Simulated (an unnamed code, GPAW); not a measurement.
**Polarisability and absorbance of two-dimensional CdIBr (model structure)**

Aim: how much light one layer of CdIBr (model structure) absorbs, and at which energies. The structure is a model built here, which may or may not match a known phase. The cell is first relaxed with the unnamed code.

Program: GPAW 26.7.0. Level of theory: DFT, PBE, plane-wave PAW (GPAW data sets), scalar-relativistic, RPA, optical limit. Results are calculated unless marked as measured.

## (1) Set-up

The cell holds 3 atoms: 1 I, 1 Cd and 1 Br. Cell: a = 4.126 Å, b = 4.126 Å, c = 30.300 Å, α = 90.0°, β = 90.0°, γ = 60.0°. The Br of the upper face replaced by I in a single layer of CdBr2. Vacuum lies along c. The height across the vacuum is the one that the program set for its solve, not the one typed.

## (2) Relaxation

Spectra hang on bond lengths, so the cell is first brought to its minimum.

This step: DFT, PBE, plane-wave PAW, default files, scalar-relativistic, relaxation (unnamed code).

File input.yaml:

```yaml
crystal:
  lattice:
    - [4.1258984386, 0.0, 0.0]
    - [2.0629492193, 3.5731328612, 0.0]
    - [0.0, 0.0, 19.11166667]
  atoms:
    - { symbol: I, position: [0.0, 0.0, 0.5850327] }
    - { symbol: Cd, position: [0.6666666667, 0.6666666667, 0.5] }
    - { symbol: Br, position: [0.3333333333, 0.3333333333, 0.4149673] }
  periodic: [true, true, false]
kpoints:
  mp_grid: { grid: [6, 6, 1] }
scf:
  occupations: { method: fermi_dirac, width: 0.05 }
hamiltonian:
  xc: pbe
output:
  forces: true
  stress: true
  write_density: true
  write_potential: true
  elf: true
  volumetric_format: npy
relax:
  f_tol: 0.02
  max_steps: 50
  cell: {}
```

The run is started by

```
dft run input.yaml --threads 1 --pin off --max-ram 4096MiB --backend cpu --events-out ev --progress --plain --runs-dir out
```

Numbers of over 12 decimals in the logs are rounded to 6 here.

The log of the run:

```text
Warning: crystal.periodic: the lattice vector that does not repeat stood 0.000° off the slab's normal, 19.112 Å along it as the deck builds it. The run solves the slab on a vector along the normal, 30.300 Å long, with every atom where it was (on the deck's vector they left 15.86 Å outside them, and the widest stretch free of ions among them is 1.63 Å). A fractional position that the run reports is one of the run's ce [...]
crystal.periodic: the lattice vector that does not repeat stood 0.000° off the slab's normal, 19.112 Å along it as the deck builds it. The run solves the slab on a vector along the normal, 30.300 Å long, with every atom where it was (on the deck's vector they left 15.86 Å outside them, and the widest stretch free of ions among them is 1.63 Å). A fractional position that the run reports is one of the run's cell, which [...]
Engine: dft, aarch64-unknown-linux-gnu
Pseudopotentials: kind: paw
Pseudopotential: I, paw, valence charge 17, recommended cutoff 420 eV (normal), I.paw
Pseudopotential: Cd, paw, valence charge 20, recommended cutoff 420 eV (normal), Cd.paw
Pseudopotential: Br, paw, valence charge 7, recommended cutoff 420 eV (normal), Br.paw
Functional definition: PBE
  parameter kappa = 0.804
  parameter beta = 0.066725
  exchange = pbe_x(kappa = kappa, mu = beta*pi^2/3)
  correlation = pbe_c(beta = beta)
Crystal: 3 atoms, lattice volume = 446.701 Å³
Basis set: ecut = 420 eV, 8621 PW (Γ), exchange–correlation on 60×60×432 points (8 copies of the dense FFT grid, shifted against one another)
Bands: 27, of which v1, the nominal top of the filled ones, is band 22 counted from 1 (21 counted from 0)
Symmetry: 6 space group operations
Space group: P3m1 (ITA 156), of the structure as read, at distance tolerance 7.6e-5 Å
k-points: 7 of 36 (time reversal used)
Non-local potential: I, projectors of the file, l = 0: 2, l = 1: 2, l = 2: 2, l = 3: 2
Non-local potential: Cd, projectors of the file, l = 0: 3, l = 1: 2, l = 2: 2, l = 3: 1
Non-local potential: Br, projectors of the file, l = 0: 2, l = 1: 2, l = 2: 2
PAW form: soft (Blöchl's): semilocal exchange-correlation on the pseudo side does not see the compensation charge
PAW one-centre angular grid: I, 590 points (default); XC on 64 Gauss nodes
PAW one-centre angular grid: Cd, 590 points (default); XC on 64 Gauss nodes
PAW one-centre angular grid: Br, 110 points (default); XC on 64 Gauss nodes
Initial density: superposition of atomic densities (neutral atoms: chi_scale 0, normalization atom), corrected by the library's trained network
Initial wavefunctions: pseudopotential atomic-orbital guess
Functional: x = pbe(κ = 0.804, μ = 0.219515), c = pbe(β = 0.066725)
SCF iter   1: F=—  HF=-18552.628311 eV  |F-HF|=—  |Δ(HF+E_count)|=         —  Δρ=4.83e-4  dr2=1.10e-3  ethr=1.77e-3  ⟨swp⟩=19.1  Hψ=1573  notcnv=0
preconditioner: auto → Resta (q_TF=auto, 1.854 Å⁻¹)  ε∞=1.6  [insulator: Δε(μ)=2.970 eV  Ē_g=11.528 eV  σ=0.050 eV  W_gap=1.00  n_scr=46 (ndim 8)  ℏωp=9.0 eV  f_vac=0.770  D(μ)=0.00/eV (n_scr^D=0)  ε∞_Penn≈1.6  vacuum switching on, ρ_ref=9.6e-3 e/Å³]
SCF iter   2: F=—  HF=-18552.631802 eV  |F-HF|=—  |Δ(HF+E_count)|=   3.49e-3  Δρ=2.70e-4  dr2=4.05e-4  ethr=2.50e-6  ⟨swp⟩=3.7  Hψ=592  notcnv=0  defer=7
SCF iter   3: F=—  HF=-18552.631985 eV  |F-HF|=—  |Δ(HF+E_count)|=   1.83e-4  Δρ=1.17e-4  dr2=1.55e-4  ethr=9.21e-7  ⟨swp⟩=3.4  Hψ=416  notcnv=0  defer=7
SCF iter   4: F=—  HF=-18552.632079 eV  |F-HF|=—  |Δ(HF+E_count)|=   9.45e-5  Δρ=5.61e-5  dr2=2.12e-5  ethr=3.51e-7  ⟨swp⟩=3.6  Hψ=315  notcnv=0  defer=7
SCF iter   5: F=—  HF=-18552.632178 eV  |F-HF|=—  |Δ(HF+E_count)|=   9.85e-5  Δρ=2.13e-5  dr2=1.39e-6  ethr=4.83e-8  ⟨swp⟩=2.6  Hψ=298  notcnv=0  defer=7
SCF iter   6: F=—  HF=-18552.632182 eV  |F-HF|=—  |Δ(HF+E_count)|=   4.48e-6  Δρ=6.20e-6  dr2=1.30e-7  ethr=3.17e-9  ⟨swp⟩=3.3  Hψ=390  notcnv=0  defer=7
SCF iter   7: F=-18552.632183 eV  HF=-18552.632183 eV  |F-HF|=5.25e-8  |Δ(HF+E_count)|=   2.19e-7  Δρ=1.29e-6  dr2=5.50e-9  ethr=2.27e-10  ⟨swp⟩=13.7  Hψ=1589  notcnv=0
SCF 1 converged in 7 iterations: F = -18552.632183 eV  dr2 = 5.50e-9
  greatest PAW one-centre occupation: 1.000 electrons in one spin orbital (limit 2), on the Cd atom at site 1 (counted from 0), in its partial waves of l = 0
relax step   1: F+E_penalty+E_count = -18552.63218257 eV  Δ(F+E_penalty+E_count) = +0.000e0 eV  max|allowed force component| = 8.808e-1 eV/Å  Δτ_max = 0.0000 Å  P = +1.460 N/m  Ω = 446.701 Å³  fix = [c, alpha, beta]  reactions: c +0.000 N/m  (7 SCF iters, dr2 threshold 1.00e-7 eV, accepted)
Crystal: 3 atoms, lattice volume = 455.025 Å³
Basis set: ecut = 420 eV, 8747 PW (Γ), exchange–correlation on 60×60×432 points (8 copies of the dense FFT grid, shifted against one another)
Initial density: handed on by an earlier stage of this run
Initial wavefunctions: those handed on with the density
iter 1 solved again at ethr=4.84e-4 eV; its pass at ethr=3.10e-3 eV (dr2=2.13e-1 eV) is discarded
SCF iter   1: F=—  HF=-18552.739473 eV  |F-HF|=—  |Δ(HF+E_count)|=         —  Δρ=2.39e-3  dr2=2.12e-1  ethr=4.84e-4  ⟨swp⟩=2.0  Hψ=1329  notcnv=0
preconditioner: auto → Resta (q_TF=auto, 1.848 Å⁻¹)  ε∞=1.6  [insulator: Δε(μ)=2.746 eV  Ē_g=11.346 eV  σ=0.050 eV  W_gap=1.00  n_scr=46 (ndim 8)  ℏωp=8.9 eV  f_vac=0.766  D(μ)=0.00/eV (n_scr^D=0)  ε∞_Penn≈1.6  vacuum switching on, ρ_ref=9.3e-3 e/Å³]
SCF iter   2: F=—  HF=-18552.724783 eV  |F-HF|=—  |Δ(HF+E_count)|=   1.47e-2  Δρ=2.35e-3  dr2=1.60e-1  ethr=4.82e-4  ⟨swp⟩=5.1  Hψ=578  notcnv=0  defer=4
SCF iter   3: F=—  HF=-18552.698510 eV  |F-HF|=—  |Δ(HF+E_count)|=   2.63e-2  Δρ=1.01e-3  dr2=4.05e-3  ethr=3.64e-4  ⟨swp⟩=4.0  Hψ=355  notcnv=0  defer=5
SCF iter   4: F=—  HF=-18552.698031 eV  |F-HF|=—  |Δ(HF+E_count)|=   4.78e-4  Δρ=3.32e-4  dr2=9.55e-4  ethr=9.20e-6  ⟨swp⟩=3.3  Hψ=409  notcnv=0  defer=5
SCF iter   5: F=—  HF=-18552.697814 eV  |F-HF|=—  |Δ(HF+E_count)|=   2.17e-4  Δρ=1.40e-4  dr2=9.01e-5  ethr=2.17e-6  ⟨swp⟩=2.3  Hψ=255  notcnv=0  defer=5
SCF iter   6: F=—  HF=-18552.697898 eV  |F-HF|=—  |Δ(HF+E_count)|=   8.39e-5  Δρ=1.16e-4  dr2=9.78e-5  ethr=2.05e-7  ⟨swp⟩=3.0  Hψ=401  notcnv=0  defer=5
SCF iter   7: F=—  HF=-18552.697872 eV  |F-HF|=—  |Δ(HF+E_count)|=   2.62e-5  Δρ=1.77e-5  dr2=2.76e-6  ethr=2.05e-7  ⟨swp⟩=2.0  Hψ=314  notcnv=0  defer=5
SCF iter   8: F=-18552.697871 eV  HF=-18552.697871 eV  |F-HF|=6.16e-8  |Δ(HF+E_count)|=   4.39e-7  Δρ=4.05e-6  dr2=9.17e-8  ethr=6.82e-10  ⟨swp⟩=12.7  Hψ=1864  notcnv=0
SCF 2 converged in 8 iterations: F = -18552.697871 eV  dr2 = 9.17e-8
[...]
SCF iter   2: F=—  HF=-18552.710177 eV  |F-HF|=—  |Δ(HF+E_count)|=   9.84e-4  Δρ=4.61e-4  dr2=2.29e-3  ethr=1.37e-5  ⟨swp⟩=3.3  Hψ=322  notcnv=0
SCF iter   3: F=—  HF=-18552.709869 eV  |F-HF|=—  |Δ(HF+E_count)|=   3.08e-4  Δρ=2.78e-4  dr2=5.97e-4  ethr=5.19e-6  ⟨swp⟩=3.1  Hψ=335  notcnv=0
SCF iter   4: F=—  HF=-18552.709796 eV  |F-HF|=—  |Δ(HF+E_count)|=   7.37e-5  Δρ=1.40e-4  dr2=1.11e-4  ethr=1.36e-6  ⟨swp⟩=2.6  Hψ=246  notcnv=0
SCF iter   5: F=—  HF=-18552.709871 eV  |F-HF|=—  |Δ(HF+E_count)|=   7.56e-5  Δρ=3.95e-5  dr2=6.48e-6  ethr=2.52e-7  ⟨swp⟩=2.4  Hψ=287  notcnv=0
SCF iter   6: F=—  HF=-18552.709873 eV  |F-HF|=—  |Δ(HF+E_count)|=   1.52e-6  Δρ=1.17e-5  dr2=5.32e-7  ethr=1.47e-8  ⟨swp⟩=2.6  Hψ=341  notcnv=0
SCF iter   7: F=-18552.709873 eV  HF=-18552.709873 eV  |F-HF|=4.36e-9  |Δ(HF+E_count)|=   2.12e-8  Δρ=3.21e-6  dr2=3.22e-8  ethr=6.82e-10  ⟨swp⟩=14.0  Hψ=1675  notcnv=0
SCF 3 converged in 7 iterations: F = -18552.709873 eV  dr2 = 3.22e-8
relax step   3: F+E_penalty+E_count = -18552.70987262 eV  Δ(F+E_penalty+E_count) = -1.200e-2 eV  max|allowed force component| = 1.180e-1 eV/Å  Δτ_max = 0.0689 Å  P = +0.294 N/m  Ω = 460.163 Å³  energy of the carried Pulay correction = -5.010e-4 eV  fix = [c, alpha, beta]  reactions: c +0.000 N/m  (7 SCF iters, dr2 threshold 3.00e-7 eV, accepted)
[...]
relax step   4: F+E_penalty+E_count = -18552.71190596 eV  Δ(F+E_penalty+E_count) = -2.033e-3 eV  max|allowed force component| = 2.782e-2 eV/Å  Δτ_max = 0.0124 Å  P = +0.166 N/m  Ω = 461.121 Å³  energy of the carried Pulay correction = -5.357e-4 eV  fix = [c, alpha, beta]  reactions: c +0.000 N/m  (6 SCF iters, dr2 threshold 3.00e-7 eV, accepted)
[...]
relax step   5: F+E_penalty+E_count = -18552.71235589 eV  Δ(F+E_penalty+E_count) = -4.499e-4 eV  max|allowed force component| = 6.437e-3 eV/Å  Δτ_max = 0.0037 Å  P = +0.058 N/m  Ω = 463.276 Å³  energy of the carried Pulay correction = -6.134e-4 eV  fix = [c, alpha, beta]  reactions: c +0.000 N/m  (5 SCF iters, dr2 threshold 4.84e-8 eV, accepted)
[...]
relax step   6: F+E_penalty+E_count = -18552.71240116 eV  Δ(F+E_penalty+E_count) = -4.527e-5 eV  max|allowed force component| = 3.390e-4 eV/Å  Δτ_max = 0.0027 Å  P = +0.011 N/m  Ω = 464.521 Å³  energy of the carried Pulay correction = -6.580e-4 eV  fix = [c, alpha, beta]  reactions: c +0.000 N/m  (6 SCF iters, dr2 threshold 4.80e-9 eV, accepted)
Initial wavefunctions: pseudopotential atomic-orbital guess (no wavefunctions were taken with the density)
iter 1 solved again at ethr=1.73e-6 eV; its pass at ethr=3.10e-3 eV (dr2=7.62e-4 eV) is discarded
SCF iter   1: F=—  HF=-18552.702084 eV  |F-HF|=—  |Δ(HF+E_count)|=         —  Δρ=2.10e-4  dr2=5.72e-6  ethr=1.73e-6  ⟨swp⟩=4.3  Hψ=2110  notcnv=0
preconditioner: auto → Resta (q_TF=auto, 1.842 Å⁻¹)  ε∞=1.6  [insulator: Δε(μ)=2.554 eV  Ē_g=11.392 eV  σ=0.050 eV  W_gap=1.00  n_scr=58 (ndim 8)  ℏωp=8.8 eV  f_vac=0.771  D(μ)=0.00/eV (n_scr^D=0)  ε∞_Penn≈1.6  vacuum switching on, ρ_ref=9.4e-3 e/Å³]
SCF iter   2: F=—  HF=-18552.709377 eV  |F-HF|=—  |Δ(HF+E_count)|=   7.29e-3  Δρ=1.05e-4  dr2=1.46e-6  ethr=1.30e-8  ⟨swp⟩=3.4  Hψ=452  notcnv=0
SCF iter   3: F=—  HF=-18552.712654 eV  |F-HF|=—  |Δ(HF+E_count)|=   3.28e-3  Δρ=2.31e-5  dr2=1.05e-6  ethr=3.31e-9  ⟨swp⟩=3.6  Hψ=388  notcnv=0  defer=1
SCF iter   4: F=—  HF=-18552.712911 eV  |F-HF|=—  |Δ(HF+E_count)|=   2.56e-4  Δρ=8.63e-6  dr2=1.88e-7  ethr=2.38e-9  ⟨swp⟩=3.6  Hψ=323  notcnv=0  defer=1
SCF iter   5: F=—  HF=-18552.712974 eV  |F-HF|=—  |Δ(HF+E_count)|=   6.31e-5  Δρ=2.64e-6  dr2=1.35e-8  ethr=4.26e-10  ⟨swp⟩=2.4  Hψ=249  notcnv=0  defer=1
SCF iter   6: F=—  HF=-18552.712984 eV  |F-HF|=—  |Δ(HF+E_count)|=   1.03e-5  Δρ=6.79e-7  dr2=1.02e-9  ethr=3.07e-11  ⟨swp⟩=3.3  Hψ=364  notcnv=0  defer=1
SCF iter   7: F=—  HF=-18552.712985 eV  |F-HF|=—  |Δ(HF+E_count)|=   1.28e-6  Δρ=1.52e-7  dr2=8.32e-11  ethr=2.31e-12  ⟨swp⟩=3.6  Hψ=402  notcnv=0  defer=1
SCF iter   8: F=-18552.712985 eV  HF=-18552.712985 eV  |F-HF|=1.02e-9  |Δ(HF+E_count)|=   1.10e-7  Δρ=3.80e-8  dr2=6.01e-12  ethr=1.00e-12  ⟨swp⟩=17.3  Hψ=1382  notcnv=0
SCF 7 converged in 8 iterations: F = -18552.712985 eV  dr2 = 6.01e-12
relax step   7: F+E_penalty+E_count = -18552.71298538 eV  Δ(F+E_penalty+E_count) = -5.842e-4 eV  max|allowed force component| = 3.705e-4 eV/Å  Δτ_max = 0.0000 Å  P = +0.007 N/m  Ω = 464.521 Å³  fix = [c, alpha, beta]  reactions: c +0.000 N/m  stress off target by 6.88e-3 N/m on what of the cell is left free  SCF on the basis re-selected at this cell (its energy is not comparable with the rows above)  (8 SCF iters)
basis re-selected at this cell: Δ(F+E_penalty+E_count) = -5.842e-4 eV, ΔP = -0.004 N/m vs the last step (what re-selecting the basis moved, of the pressure what is left beyond the Pulay correction that the steps carried, after the strain that the cell walked since its last selection, with what the two solves' SCF thresholds leave and, on support functions, any second-order correction that the steps lacked; it is no m [...]
WARN: The output density's exchange-correlation potential varies sharply where the density is thin. Do not read a vacuum level from v_tot or v_xc, or from such a field of the output density. On a cell that repeats whose density bears no net charge and no dipole along the vacuum's axis use v_es (v_loc + v_h of the components); under efield.dipole_correction with no amplitude use v_es + v_field, which holds any externa [...]
SCF converged after 8 iterations
Free energy (F): -18552.712985 eV
Harris-Foulkes:  -18552.712985 eV  (|F-HF|=1.02e-9)
Internal energy: -18552.712985 eV  (E = F + TS)
E sigma→0 (E₀):  -18552.712985 eV
Fermi energy:    -5.165902 eV
--- Per-component energies (eV) ---
  E_band       = -1442.735428
  E_kinetic    = 825.259443
  E_local      = -75742.789854  (includes V_loc(G=0)·N_el)
  E_nonlocal   = 14.090451
  E_hartree    = 37441.316236
  E_xc         = -567.589338
  E_vxc        = -451.495740  (∫ρ·V_xc dr)
  E_paw        = -11147.524705  (= ΣΔE_a)
  E_vpaw       = -970.432212  (= ΣTr[D̂ρ^β])
  E_aug_tail   = 0.000031  (compensation charges beyond the density's cutoff)
  E_ewald      = 30624.524750
  E_smearing   = -0.000000  (= −TS)
  E_closure    = 0.000000  (closes the sum)
  Σ components = -18552.712985   (vs F -18552.712985, Δ=0.00e0)
--- Forces (eV/Å), atoms counted from 1 ---
  atom   1  I     -0.00000000    -0.00000000    -0.00020276
  atom   2  Cd    -0.00000000    -0.00000000    -0.00016774
  atom   3  Br     0.00000000     0.00000000     0.00037049
  max |Σ_I F_I| component: 9.87e-9 eV/Å
--- 2D stress c σ (N/m, compression-positive) ---
        0.006878       0.000000      -0.000000
       -0.000000       0.006878      -0.000000
       -0.000000      -0.000000       0.000000
  P = ½ c Tr σ = 0.0069 N/m
--- Band table (eV; the first three rows and the last of 7) ---
  k-point 0: bands = [... 18 lower, -7.5138, -7.4828, -6.4610, -6.4610, -3.9052, -1.8222 (-1.8222°), -0.5066 (-0.5125°), -0.1599, ... 1 higher]
  k-point 1: bands = [... 18 lower, -7.6877, -7.3947, -7.2286, -6.5784, -3.3611, -1.2131 (-1.2131°), -0.5137 (-0.5143°), -0.0891, ... 1 higher]
  k-point 2: bands = [... 18 lower, -8.0403, -8.0309, -7.1792, -6.7624, -3.4502, -1.1921, 0.0751 (0.0750°), 0.7075, ... 1 higher]
  k-point 6: bands = [... 18 lower, -8.8474, -8.5499, -7.3759, -7.0860, -3.1847, -0.2571, 0.2692, 1.1843, ... 1 higher]
  ° read free of the cell's end (the report's vacuum.weakly_bound_levels)
--- Relaxed structure (6 steps of the walk, 6 accepted, 1 SCFs on fresh bases) ---
  F+E_penalty+E_count = -18552.71298538 eV   max|allowed force component| = 3.705e-4 eV/Å   (the final SCF, on the basis selected at the relaxed cell)
  cell:  # Å, volume = 464.5209 Å³
    - [4.207389, 3.0157445329483815e-18, 0]
    - [2.103694, 3.643705, 0]
    - [0, 0, 30.300466]
  atoms:
    - { symbol: I, position: [4.75709500404953e-19, 0, 0.370753] }
    - { symbol: Cd, position: [0.666667, 0.666667, 0.312605] }
    - { symbol: Br, position: [0.333333, 0.333333, 0.262750] }
```

Wall time 52 s (1 thread of Arm Neoverse V2, shared host); peak memory 0.56 GiB.

With the open boundary the program solves in a cell lengthened to 30.3 Å along the normal; volumes below are of that cell.

The steps of the relaxation:

```
step  energy less that of the first step (eV)  largest force component (eV/Å)  volume (Å³)
   1                                   0.0000                          0.8808       446.70
   2                                  -0.0657                          0.2899       455.03
   3                                  -0.0777                          0.1180       460.16
   4                                  -0.0797                          0.0278       461.12
   5                                  -0.0802                          0.0064       463.28
   6                                  -0.0802                          0.0003       464.52
  7*                                  -0.0808                          0.0004       464.52
```

Relaxation steps marked * repeat the geometry before them on a plane-wave basis chosen anew for their cell, so energy and pressure can jump there.

The run keeps the 6 symmetry operations that it works with, so distortions that break them were not tested.

```csv
cell as run,before,after,change
a (Å),4.126,4.207,+2.0 %
b (Å),4.126,4.207,+2.0 %
```

The atoms that moved most (Å, along periodic axes as changes of fractional coordinates times the final cell, across vacuum about the mean position):

```
atom     dx     dy      dz  length
 Cd2  0.000  0.000  -0.084   0.084
  I1  0.000  0.000   0.053   0.053
 Br3  0.000  0.000   0.031   0.031
```

Final coordinates:

```
I Cd Br
1.0
     4.20739    0.00000    0.00000
     2.10369    3.64371    0.00000
     0.00000    0.00000   30.30047
I Cd Br
1 1 1
Cartesian
  0.0000 0.0000 11.2340
  4.2074 2.4291 9.4721
  2.1037 1.2146 7.9614
```

The relaxation ends with a largest force component of 3.7e-4 eV/Å.

[end of part 1 of 2]

[Machine, clock and banner lines and Python warnings are left out of the logs.]

[Logs are printed without paths, hosts, clocks, repeated set-up lines and the standing remarks that a program may print on its own settings, such as how far it seeks lower states.]

[Hosts, paths, dates, database ids (printed as entryN), source tags and the programs' standing remarks are cut or masked in the printed files.]
